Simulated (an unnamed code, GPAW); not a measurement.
# A 8-layer slab of Al(100): converging a work function, part 2 of 2

Wanted: a convergence study on the slab a 8-layer slab of Al(100).

GPAW 26.7.0 and the unnamed code; unnamed-code plane waves; slab in vacuum with a dipole correction, relaxation (the session's first sound run).

So far, upper work function (eV): 4.21 in steps 2, 3 and 6.

### Step 9. K mesh 16×16: kpts = [16, 16] (continued)

The electrostatic potential energy of an electron (without an applied field's), less the Fermi level, planar mean oscillates, so the rows of the table below give means over windows of 2.04 Å about each position, cut where the curve ends. Its maxima inside the range that stand out by 2 % of the span (Å: eV): 10.0: -2.03, 12.0: -2.00, 14.0: -1.99, 16.1: -2.40, 18.0: -1.96, 20.1: -2.06, 22.1: -1.99. Its minima: 9.0: -13.3, 11.0: -13.5, 13.1: -13.4, 15.1: -13.5, 17.1: -13.5, 19.1: -13.5, 21.1: -13.4, 23.2: -13.2.

Table of electrostatic potential energy of an electron (without an applied field's), less the Fermi level, planar mean by z; means over each step:

z (Å), electrostatic potential energy of an electron (without an applied field's), less the Fermi level, planar mean (eV) and a bar from the least value:
```
     1.02        4.2 ##############################
     3.06        4.2 ##############################
     5.10        4.2 ##############################
     7.14        3.1 ###########################
     9.18       -6.8 #
    11.22       -7.1 
    13.26       -7.1 
    15.30       -7.2 
    17.34       -7.1 
    19.38       -7.1 
    21.42       -7.1 
    23.46       -5.9 ###
    25.50        3.9 #############################
    27.54        4.2 ##############################
    29.58        4.2 ##############################
    31.62        4.2 ##############################
```

The upper face's work function is 4.238 eV, against 4.212 eV in the first plane-wave PBE run at this geometry.

### Step 10. Scheme Methfessel-Paxton of order 0 (Gaussian), smearing 0.2

Smearing changes the occupations near the Fermi level, and with them the level itself. Smearing helps the SCF of a metal converge, but it blurs occupations at band edges near the Fermi level.

Input file run.py:

```python
import json
import numpy as np
from ase import Atoms
from gpaw import GPAW, PW

slab = Atoms(
    ['Al', 'Al', 'Al', 'Al', 'Al', 'Al', 'Al', 'Al'],
    positions=[
        [1.43189, 1.43189, 9.00000],
        [0.00000, 0.00000, 11.02500],
        [1.43189, 1.43189, 13.05000],
        [0.00000, 0.00000, 15.07500],
        [1.43189, 1.43189, 17.04866],
        [-0.00000, 0.00000, 19.08391],
        [1.43189, 1.43189, 21.10175],
        [-0.00000, 0.00000, 23.13090]],
    cell=[[2.86378, 0.0, 0.0], [0.0, 2.86378, 0.0], [0.0, 0.0, 32.175]],
    pbc=[True, True, False])

slab.calc = GPAW(mode=PW(400), xc='PBE', kpts={'size': (11, 11, 1), 'gamma': True},
                 occupations={'name': 'methfessel-paxton', 'width': 0.2}, nbands='140%',
                 convergence={'density': 1e-05}, maxiter=200,
                 poissonsolver={'dipolelayer': 'xy'},
                 symmetry={'tolerance': 1e-3}, txt='slab.txt')
result = {}
energy = slab.get_potential_energy()
fermi = slab.calc.get_fermi_level()
v = slab.calc.get_electrostatic_potential().mean((0, 1)) - fermi
n = slab.calc.get_pseudo_density().mean((0, 1))
L = slab.cell[2, 2]
z = np.arange(len(v)) * L / len(v)
low, high = slab.positions[:, 2].min(), slab.positions[:, 2].max()
below, above = np.interp([low - 6.8, high + 6.8], z, v)
slopes = [np.interp(x, z, np.gradient(v, z)) for x in (low - 6.8, high + 6.8)]
eps = np.array([[slab.calc.get_eigenvalues(k, s) for k in range(len(slab.calc.get_ibz_k_points()))]
                for s in range(slab.calc.get_number_of_spins())]) - fermi
top, bottom = eps[eps < 0].max(), eps[eps > 0].min()
dipole = slab.get_dipole_moment()[2]
print(f'energy {energy:.4f} eV, Fermi level {fermi:.4f} eV, dipole {dipole:.5f} e A')
print(f'potential 6.8 A off the faces, from the Fermi level: lower {below:.4f} eV, upper {above:.4f} eV')
print(f'slope of the potential there: lower {slopes[0]:.5f}, upper {slopes[1]:.5f} eV/A')
print(f'nearest levels on the mesh: {top:.4f} and {bottom:.4f} eV')
print('magnetic moment', round(slab.get_magnetic_moment(), 3))
result.update(energy=energy, fermi=fermi, dipole=dipole, below=below, above=above, slopes=slopes, edges=[top, bottom],
              z=z.tolist(), v=v.tolist(), n=n.tolist(), positions=slab.positions.tolist(),
              forces=slab.get_forces(apply_constraint=False).tolist(), moments=slab.get_magnetic_moments().tolist())
json.dump(result, open('result.json', 'w'))
```

The run is started by

```bash
$ OMP_NUM_THREADS=1 OPENBLAS_NUM_THREADS=1 python run.py
```

This step gave:

* dipole along the normal: 2.12e-5 e·Å
* levels nearest the Fermi level on the mesh: -7.15e-4, 0.04881 eV from the Fermi level
* upper work function: 4.204 eV
* lower work function: 4.205 eV

The upper face's work function is 4.204 eV, against 4.212 eV in the first plane-wave PBE run at this geometry.

### Step 11. Result by level

The series side by side:

```csv
no.,run,upper work function (eV),lower work function (eV)
1,pw,4.212,4.213
2,cutoff 700,4.212,4.214
3,k mesh 16×16,4.238,4.240
4,"scheme Methfessel-Paxton of order 0 (Gaussian), smearing 0.2",4.204,4.205
```

### Step 12. Without the dipole layer

The dipole layer is taken out and the cell repeats along the normal.

Changes to run.py since step 10:

```diff
@@ -17,8 +17,7 @@
     cell=[[2.86378, 0.0, 0.0], [0.0, 2.86378, 0.0], [0.0, 0.0, 32.175]],
-    pbc=[True, True, False])
+    pbc=[True, True, True])
 
 slab.calc = GPAW(mode=PW(400), xc='PBE', kpts={'size': (11, 11, 1), 'gamma': True},
-                 occupations={'name': 'methfessel-paxton', 'width': 0.2}, nbands='140%',
+                 occupations={'name': 'fermi-dirac', 'width': 0.1}, nbands='140%',
                  convergence={'density': 1e-05}, maxiter=200,
-                 poissonsolver={'dipolelayer': 'xy'},
                  symmetry={'tolerance': 1e-3}, txt='slab.txt')
```

The run finished with changed settings (dipole = false and pbc_z = true); it serves as a test.

The two runs compared:

```csv
quantity,this run,sound run,difference
upper work function (eV),4.2122,4.2116,5.8e-4
lower work function (eV),4.2127,4.2133,-6.0e-4
```

### Step 13. Side by side

Results are gathered.

This step: comparison of work functions, dipole (GPAW 26.7.0).

Ladder, by row:

```csv
step,code,"work function, upper (eV)","work function, lower (eV)",dipole (e Å)
pw,GPAW,4.212,4.213,1.64e-5
ecut200,GPAW,4.212,4.213,8.06e-6
ecut300,GPAW,4.212,4.213,3.30e-5
ecut700,GPAW,4.212,4.214,1.48e-5
k4,GPAW,4.31,4.313,8.79e-5
k7,GPAW,4.223,4.225,4.48e-5
k16,GPAW,4.238,4.24,6.98e-6
smear,GPAW,4.204,4.205,2.12e-5
nodip,GPAW,4.212,4.213,9.55e-5
```

### Step 14. Summary of results

| Property | Result |
| --- | --- |
| work function, both faces | 4.21 eV |
| dipole along the normal | 1.6e-5 e Å, near the numerical noise |

What this shows: With plane waves and PBE the work function is 4.21 eV on the upper face and 4.21 eV on the lower. The measured value for this face is 4.32 eV (as compiled in "Properties of real metallic surfaces: Effects of density functional semilocality and van der Waals nonlocality", 2017, arxiv:1702.08515); the relaxed upper face lies 0.11 eV under it with PBE. Measured work functions scatter by a tenth of an eV or more between methods. The other smearing (Gaussian of 0.2 eV in place of Fermi-Dirac of 0.1) moves the two faces by -0.0081 and -0.0080 eV on the same mesh; a mesh is converged only for its smearing. Over the sound runs of the table the upper face's work function spans 4.204 (smear) to 4.238 eV (k16). The in-plane lattice was kept as typed, which isn't the functional's own and leaves some strain; spin-orbit coupling and temperature are left out.

[Logs are printed without paths, hosts, clocks, repeated set-up lines and the standing remarks that a program may print on its own settings, such as how far it seeks lower states.]

[Hosts, paths, dates, database ids (printed as entryN), source tags and the programs' standing remarks are cut or masked in the printed files.]
